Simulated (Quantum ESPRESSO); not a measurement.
**GdCoC2: parallel and opposed starts**

Does GdCoC2 prefer parallel or opposed moments, or none?

Program: Quantum ESPRESSO 7.5. Level of theory: PBE with U = 7.5 eV on Gd f (atomic projectors); plane waves with SSSP 1.3 efficiency PBE potentials, no spin-orbit coupling. Results are calculated unless marked as measured.

Most raw output is cut from this account.

## (1) The structure

It takes space group Amm2 (No. 38, orthorhombic). Conventional cell: a = 3.643 Å, b = 4.484 Å, c = 6.004 Å, α = 90.00°, β = 90.00°, γ = 90.00°. Nearest to Gd lie 8 C at 2.66 to 2.68 Å and 6 Co at 2.94 to 2.97 Å. Nearest to Co lie 4 C at 1.93 to 1.97 Å and 6 Gd at 2.94 to 2.97 Å. C has 1 C at 1.37 Å and 2 Co at 1.93 to 1.97 Å and 4 Gd at 2.66 to 2.68 Å nearest. Farther neighbours are not listed.

The cell comes from Materials Project 2023-11-01, a database of computed structures, and need not be the stable phase.

## (2) Run 1, typed as ferro ++

The signs are those of the starting moments on the seeded atoms, the atoms that are given a moment.

File pw.in:

```
&CONTROL
  calculation = 'scf'
  prefix = 'pwscf'
  outdir = './tmp'
  pseudo_dir = './pseudo'
  disk_io = 'nowf'
  tprnfor = .true.
  tstress = .true.
/
&SYSTEM
  ibrav = 0
  nat = 4
  ntyp = 3
  ecutwfc = 50
  ecutrho = 400
  nbnd = 35
  occupations = 'smearing'
  smearing = 'fd'
  degauss = 0.00734986
  nspin = 2
  starting_magnetization(1) = 0.3889
  starting_magnetization(2) = 0.1176
  starting_magnetization(3) = 0
/
&ELECTRONS
  conv_thr = 8d-09
  electron_maxstep = 150
  mixing_beta = 0.3
/
ATOMIC_SPECIES
Gd    157.2500 Gd.paw.z_18.atompaw.wentzcovitch.v1.2.upf
Co     58.9332 Co_pbe_v1.2.uspp.F.UPF
C      12.0110 C.pbe-n-kjpaw_psl.1.0.0.UPF
CELL_PARAMETERS bohr
   6.8842582502    0.0000000000    0.0000000000
   0.0000000000    4.2365608511    5.6728634154
   0.0000000000   -4.2365608511    5.6728634154
ATOMIC_POSITIONS crystal
Gd      0.0000000000    0.0038847200    0.0038847200
Co      0.5000000000    0.3882841200    0.3882841200
C       0.5000000000    0.8496853800    0.5431332200
C       0.5000000000    0.5431332200    0.8496853800
K_POINTS automatic
8 8 8 0 0 0
HUBBARD {atomic}
U Gd-4f 7.5000
```

Run with:

```
OMP_NUM_THREADS=1 mpirun -n 4 pw.x -nk 4 -in pw.in > pw.out
```

Run time: 91 s. Hardware: 4 MPI ranks of Arm Neoverse V2, shared host; peak memory 0.95 GiB; 6 min of CPU time.

Spin moment in the atom's sphere by atom:

| atom | spin moment in the atom's sphere (μB) |
| --- | --- |
| Gd1 | 6.99 |
| Co2 | -0.12 |
| C3 | -0.01 |
| C4 | -0.01 |

This step gave:

- smearing term TS: 0.05322 eV
- pressure: 4.520 GPa
- magnetization: 7.019 μB
- absolute magnetization: 7.36 μB
- final state: ferromagnetic

The typed signs were not kept.

Spin density in the bc plane of the conventional cell at fractional x = 0.500, with atoms of Co and C within 0.2 Å of it.

Values in e/Å³, 18 rows by 14 columns, each cell a mean:
```
 0.00  0.00  0.00  0.00 -0.01 -0.02 -0.07 -0.12 -0.03 -0.01  0.00  0.00  0.00  0.00
 0.00  0.00  0.00  0.00 -0.01 -0.04 -0.24 -0.38 -0.11 -0.02  0.00  0.00  0.00  0.00
 0.00  0.00  0.00  0.00  0.00 -0.03 -0.16 -0.24 -0.08 -0.01  0.00  0.00  0.00  0.00
-0.01 -0.01 -0.01 -0.01  0.00  0.00 -0.03 -0.04 -0.01  0.00 -0.01 -0.01 -0.01 -0.01
-0.01 -0.01 -0.02 -0.02 -0.01  0.00 -0.01 -0.01  0.00 -0.01 -0.01 -0.02 -0.02 -0.01
 0.00 -0.01 -0.01 -0.02 -0.01  0.00  0.00  0.00  0.00 -0.01 -0.02 -0.02 -0.01  0.00
 0.00  0.00 -0.02 -0.01 -0.01  0.00  0.00  0.00  0.00  0.00 -0.01 -0.02 -0.01  0.00
 0.00  0.00 -0.01 -0.01  0.00  0.00  0.00  0.00  0.00  0.00  0.00 -0.01 -0.01  0.00
-0.01 -0.01 -0.01  0.00  0.00  0.00  0.00  0.01  0.00  0.00  0.00 -0.01 -0.01 -0.01
-0.12 -0.03 -0.01  0.00  0.00  0.00  0.00  0.00  0.00  0.00  0.00 -0.01 -0.02 -0.07
-0.38 -0.11 -0.02  0.00  0.00  0.00  0.00  0.00  0.00  0.00  0.00 -0.01 -0.04 -0.24
-0.24 -0.08 -0.01  0.00  0.00  0.00  0.00  0.00  0.00  0.00  0.00  0.00 -0.03 -0.16
-0.04 -0.01  0.00 -0.01 -0.01 -0.01 -0.01 -0.01 -0.01 -0.01 -0.01  0.00  0.00 -0.03
-0.01  0.00 -0.01 -0.01 -0.02 -0.02 -0.01 -0.01 -0.01 -0.02 -0.02 -0.01  0.00 -0.01
 0.00  0.00 -0.01 -0.02 -0.02 -0.01  0.00  0.00 -0.01 -0.01 -0.02 -0.01  0.00  0.00
 0.00  0.00  0.00 -0.01 -0.02 -0.01  0.00  0.00  0.00 -0.02 -0.01 -0.01  0.00  0.00
 0.00  0.00  0.00  0.00 -0.01 -0.01  0.00  0.00  0.00 -0.01 -0.01  0.00  0.00  0.00
 0.01  0.00  0.00  0.00 -0.01 -0.01 -0.01 -0.01 -0.01 -0.01  0.00  0.00  0.00  0.00
```
Columns run along b (4.5 Å), rows up along c (6.0 Å), edges of the conventional cell, whose origin can differ from the input's. Atoms in or near the plane, at fractional coordinates: Co at (0.00, 0.39), Co at (0.50, 0.89), C at (0.65, 0.20), C at (0.15, 0.70), C at (0.35, 0.20), C at (0.85, 0.70).

Valence density in the bc plane of the conventional cell at fractional x = 0.500, with atoms of Co and C within 0.2 Å of it. It is the smooth field of the valence electrons, not physical close to the nuclei.

Ten steps, logarithmic in the rise over the least value, from '_' (0 e/Å³) to '@' (41 e/Å³), each cell a mean:
```
________..--**##++::..______
______..::++@@@@##--..______
........::==%%@@**--........
::::::::::::==++--::::::::::
--------::........::--------
----::--::..____....--------
::----::..________..::------
::::::....__________..::::::
--::....______________..::::
##++::..______________..--**
@@##--..____________..::++@@
@@**--................::==%%
++--::::::::::::::::::::::==
....::----------------::....
__....------------::--::..__
____..::------::----::..____
______..::::::::::::....____
________..::::--::....______
```
Columns run along b (4.5 Å), rows up along c (6.0 Å), edges of the conventional cell, whose origin can differ from the input's. Atoms in or near the plane, at fractional coordinates: Co at (0.00, 0.39), Co at (0.50, 0.89), C at (0.65, 0.20), C at (0.15, 0.70), C at (0.35, 0.20), C at (0.85, 0.70).

## (3) Run 2 (antiferro q=(0,0,1/2) +−+−)

This order needs a doubled cell of 8 atoms. The wavevector q is in fractions of the reciprocal vectors of the crystal's primitive cell, as the cells of these inputs are built from it; moments change sign between cells as cos(2π q·R).

File pw.in:

```
&CONTROL
  calculation = 'scf'
  prefix = 'pwscf'
  outdir = './tmp'
  pseudo_dir = './pseudo'
  disk_io = 'nowf'
  tprnfor = .true.
  tstress = .true.
/
&SYSTEM
  ibrav = 0
  nat = 8
  ntyp = 5
  ecutwfc = 50
  ecutrho = 400
  nbnd = 56
  occupations = 'smearing'
  smearing = 'fd'
  degauss = 0.00734986
  nspin = 2
  starting_magnetization(1) = 0.3889
  starting_magnetization(2) = -0.3889
  starting_magnetization(3) = 0.1176
  starting_magnetization(4) = -0.1176
  starting_magnetization(5) = 0
/
&ELECTRONS
  conv_thr = 1.6d-08
  electron_maxstep = 150
  mixing_beta = 0.3
/
ATOMIC_SPECIES
Gd1   157.2500 Gd.paw.z_18.atompaw.wentzcovitch.v1.2.upf
Gd2   157.2500 Gd.paw.z_18.atompaw.wentzcovitch.v1.2.upf
Co1    58.9332 Co_pbe_v1.2.uspp.F.UPF
Co2    58.9332 Co_pbe_v1.2.uspp.F.UPF
C      12.0110 C.pbe-n-kjpaw_psl.1.0.0.UPF
CELL_PARAMETERS bohr
   6.8842582502    0.0000000000    0.0000000000
   0.0000000000    4.2365608511    5.6728634154
   0.0000000000   -8.4731217022   11.3457268308
ATOMIC_POSITIONS crystal
Gd1     0.0000000000    0.0038847200    0.0019423600
Gd2     0.0000000000    0.0038847200    0.5019423600
Co1     0.5000000000    0.3882841200    0.1941420600
Co2     0.5000000000    0.3882841200    0.6941420600
C       0.5000000000    0.8496853800    0.2715666100
C       0.5000000000    0.8496853800    0.7715666100
C       0.5000000000    0.5431332200    0.4248426900
C       0.5000000000    0.5431332200    0.9248426900
K_POINTS automatic
8 8 4 0 0 0
HUBBARD {atomic}
U Gd1-4f 7.5000
U Gd2-4f 7.5000
```

Run time: 7 min. Hardware: 4 MPI ranks; peak memory 2.1 GiB; 28 min of CPU time.

Spin moment in the atom's sphere by atom:

| atom | spin moment in the atom's sphere (μB) |
| --- | --- |
| Gd1 | 6.99 |
| Gd2 | -6.99 |
| Co3 | -0.07 |
| Co4 | 0.07 |
| C5 | 0.00 |
| C6 | 0.00 |
| C7 | 0.01 |
| C8 | -0.01 |

Numbers from this step:

```
smearing term TS       : 0.1076 eV
pressure               : 4.438 GPa
magnetization          : 0 μB
absolute magnetization : 14.53 μB
final state            : antiferromagnetic
```

The typed signs were not kept.

Spin density in the bc plane at fractional x = 0.500, with atoms of Co and C within 0.2 Å of it.

Values in e/Å³, 24 rows by 14 columns, each cell a mean:
```
 0.00  0.00  0.00  0.00  0.00 -0.01 -0.02 -0.02 -0.02 -0.01  0.00  0.00  0.00  0.00
 0.00  0.00  0.00  0.00  0.00 -0.01 -0.02 -0.01 -0.02 -0.01 -0.01  0.00  0.00  0.00
 0.00  0.00  0.00  0.00  0.00 -0.01 -0.02 -0.01  0.00  0.00 -0.01  0.00  0.00  0.00
 0.00  0.00  0.00  0.00  0.00  0.00 -0.01 -0.01  0.00  0.00  0.00 -0.01 -0.01  0.00
-0.01  0.00  0.00  0.00  0.00  0.00  0.00  0.00  0.00  0.00  0.00  0.00 -0.01 -0.01
 0.00  0.00  0.00  0.02  0.03  0.05  0.03  0.00  0.00  0.00  0.01  0.00  0.00  0.00
 0.00  0.00  0.00  0.02  0.11  0.19  0.09  0.00  0.00  0.00  0.01  0.01  0.02  0.01
 0.01  0.00  0.00 -0.01  0.05  0.22  0.11  0.01  0.00  0.00  0.00  0.01  0.01  0.01
 0.00  0.00  0.00  0.01  0.03  0.07  0.04  0.03  0.01  0.00  0.00  0.00  0.00  0.00
 0.00  0.00  0.00  0.00  0.01  0.01  0.00  0.00  0.00  0.00  0.00  0.00  0.00  0.00
 0.00  0.00  0.00  0.00  0.00  0.00  0.00  0.00  0.00  0.00  0.00  0.00  0.00  0.00
-0.01  0.00  0.00  0.00  0.00  0.01  0.01  0.01  0.01  0.00  0.00  0.00  0.00 -0.01
 0.00  0.00  0.00  0.00  0.00  0.01  0.02  0.02  0.02  0.01  0.00  0.00  0.00  0.00
 0.00  0.00  0.00  0.00  0.00  0.01  0.02  0.01  0.02  0.01  0.01  0.00  0.00  0.00
 0.00  0.00  0.00  0.00  0.00  0.01  0.02  0.01  0.00  0.00  0.01  0.00  0.00  0.00
 0.00  0.00  0.00  0.00  0.00  0.00  0.01  0.01  0.00  0.00  0.00  0.01  0.01  0.00
 0.01  0.00  0.00  0.00  0.00  0.00  0.00  0.00  0.00  0.00  0.00  0.00  0.01  0.01
 0.00  0.00  0.00 -0.02 -0.03 -0.05 -0.03  0.00  0.00  0.00 -0.01  0.00  0.00  0.00
 0.00  0.00  0.00 -0.02 -0.11 -0.19 -0.09  0.00  0.00  0.00 -0.01 -0.01 -0.02 -0.01
-0.01  0.00  0.00  0.01 -0.05 -0.22 -0.11 -0.01  0.00  0.00  0.00 -0.01 -0.01 -0.01
 0.00  0.00  0.00 -0.01 -0.03 -0.07 -0.04 -0.03 -0.01  0.00  0.00  0.00  0.00  0.00
 0.00  0.00  0.00  0.00 -0.01 -0.01  0.00  0.00  0.00  0.00  0.00  0.00  0.00  0.00
 0.00  0.00  0.00  0.00  0.00  0.00  0.00  0.00  0.00  0.00  0.00  0.00  0.00  0.00
 0.01  0.00  0.00  0.00  0.00 -0.01 -0.01 -0.01 -0.01  0.00  0.00  0.00  0.00  0.01
```
Columns run along b (3.7 Å), rows up along c (7.5 Å). Atoms in or near the plane, at fractional coordinates: Co at (0.39, 0.19), Co at (0.39, 0.69), C at (0.85, 0.27), C at (0.85, 0.77), C at (0.54, 0.42), C at (0.54, 0.92).

Valence density in the bc plane at fractional x = 0.500, with atoms of Co and C within 0.2 Å of it. It is the smooth field of the valence electrons, not physical close to the nuclei.

Ten steps, logarithmic in the rise over the least value, from '_' (0 e/Å³) to '@' (40 e/Å³), each cell a mean:
```
________..::------::..______
________..::--::----::..____
________..::----------::....
..____......::::--------::::
::....::::::::::::----------
::::::==****++::::::--------
::::::++%%@@%%++::::::------
::..::++%%@@@@**--....::::::
......::++####++::..........
______..::----::....________
________....::::....________
________..::::::::..________
________..::------::..______
________..::--::----::..____
________..::----------::....
..____......::::--------::::
::....::::::::::::----------
::::::==****++::::::--------
::::::++%%@@%%++::::::------
::..::++%%@@@@**--....::::::
......::++####++::..........
______..::----::....________
________....::::....________
________..::::::::..________
```
Columns run along b (3.7 Å), rows up along c (7.5 Å). Atoms in or near the plane, at fractional coordinates: Co at (0.39, 0.19), Co at (0.39, 0.69), C at (0.85, 0.27), C at (0.85, 0.77), C at (0.54, 0.42), C at (0.54, 0.92).

## (4) Start 3: antiferro q=(1/2,1/2,1/2) +−+−

The cell is doubled to 8 atoms to hold this order.

File pw.in:

```
&CONTROL
  calculation = 'scf'
  prefix = 'pwscf'
  outdir = './tmp'
  pseudo_dir = './pseudo'
  disk_io = 'nowf'
  tprnfor = .true.
  tstress = .true.
/
&SYSTEM
  ibrav = 0
  nat = 8
  ntyp = 5
  ecutwfc = 50
  ecutrho = 400
  nbnd = 56
  occupations = 'smearing'
  smearing = 'fd'
  degauss = 0.00734986
  nspin = 2
  starting_magnetization(1) = 0.3889
  starting_magnetization(2) = -0.3889
  starting_magnetization(3) = 0.1176
  starting_magnetization(4) = -0.1176
  starting_magnetization(5) = 0
/
&ELECTRONS
  conv_thr = 1.6d-08
  electron_maxstep = 150
  mixing_beta = 0.3
/
ATOMIC_SPECIES
Gd1   157.2500 Gd.paw.z_18.atompaw.wentzcovitch.v1.2.upf
Gd2   157.2500 Gd.paw.z_18.atompaw.wentzcovitch.v1.2.upf
Co1    58.9332 Co_pbe_v1.2.uspp.F.UPF
Co2    58.9332 Co_pbe_v1.2.uspp.F.UPF
C      12.0110 C.pbe-n-kjpaw_psl.1.0.0.UPF
CELL_PARAMETERS bohr
  13.7685165005    0.0000000000    0.0000000000
   6.8842582502    4.2365608511    5.6728634154
   6.8842582502   -4.2365608511    5.6728634154
ATOMIC_POSITIONS crystal
Gd1     0.9961152800    0.0038847200    0.0038847200
Gd2     0.4961152800    0.0038847200    0.0038847200
Co1     0.8617158800    0.3882841200    0.3882841200
Co2     0.3617158800    0.3882841200    0.3882841200
C       0.5535907000    0.8496853800    0.5431332200
C       0.0535907000    0.8496853800    0.5431332200
C       0.5535907000    0.5431332200    0.8496853800
C       0.0535907000    0.5431332200    0.8496853800
K_POINTS automatic
4 8 8 0 0 0
HUBBARD {atomic}
U Gd1-4f 7.5000
U Gd2-4f 7.5000
```

It took 8.8 min on 4 MPI ranks; peak memory 2.1 GiB.

Spin moment in the atom's sphere by atom:

| atom | spin moment in the atom's sphere (μB) |
| --- | --- |
| Gd1 | 6.98 |
| Gd2 | -6.98 |
| Co3 | 0.00 |
| Co4 | 0.00 |
| C5 | 0.00 |
| C6 | 0.00 |
| C7 | 0.00 |
| C8 | 0.00 |

Read from the output:

* smearing term TS: 0.1081 eV
* pressure: 4.444 GPa
* magnetization: 0 μB
* absolute magnetization: 14.37 μB
* final state: antiferromagnetic

The typed signs were not kept.

## (5) Run 4 (antiferro q=(1/2,0,0) +−+−)

This order needs a doubled cell of 8 atoms.

Changes to pw.in since step 4:

```diff
@@ -39,13 +39,13 @@
   13.7685165005    0.0000000000    0.0000000000
-   6.8842582502    4.2365608511    5.6728634154
-   6.8842582502   -4.2365608511    5.6728634154
+   0.0000000000    4.2365608511    5.6728634154
+   0.0000000000   -4.2365608511    5.6728634154
 ATOMIC_POSITIONS crystal
-Gd1     0.9961152800    0.0038847200    0.0038847200
-Gd2     0.4961152800    0.0038847200    0.0038847200
-Co1     0.8617158800    0.3882841200    0.3882841200
-Co2     0.3617158800    0.3882841200    0.3882841200
-C       0.5535907000    0.8496853800    0.5431332200
-C       0.0535907000    0.8496853800    0.5431332200
-C       0.5535907000    0.5431332200    0.8496853800
-C       0.0535907000    0.5431332200    0.8496853800
+Gd1     0.0000000000    0.0038847200    0.0038847200
+Gd2     0.5000000000    0.0038847200    0.0038847200
+Co1     0.2500000000    0.3882841200    0.3882841200
+Co2     0.7500000000    0.3882841200    0.3882841200
+C       0.2500000000    0.8496853800    0.5431332200
+C       0.7500000000    0.8496853800    0.5431332200
+C       0.2500000000    0.5431332200    0.8496853800
+C       0.7500000000    0.5431332200    0.8496853800
 K_POINTS automatic
```

Run time: 6.1 min. Hardware: 4 MPI ranks; peak memory 2 GiB; 25 min of CPU time.

This step gave:

```
smearing term TS       : 0.1088 eV
pressure               : 4.460 GPa
magnetization          : 0 μB
absolute magnetization : 14.41 μB
final state            : antiferromagnetic
largest moment         : 6.984 μB
```

The typed signs were not kept.

[end of part 1 of 2]

[Logs and program files are shortened in this print: banners, set-up blocks, solver, clock and traceback lines can be left out without a mark of their own.]

[Logs are printed without paths, hosts, clocks, repeated set-up lines and the standing remarks that a program may print on its own settings, such as how far it seeks lower states.]

[Hosts, paths, dates, database ids (printed as entryN), source tags and the programs' standing remarks are cut or masked in the printed files.]

[Where a cell is said to come from a database of computed structures, the database is the Materials Project.]
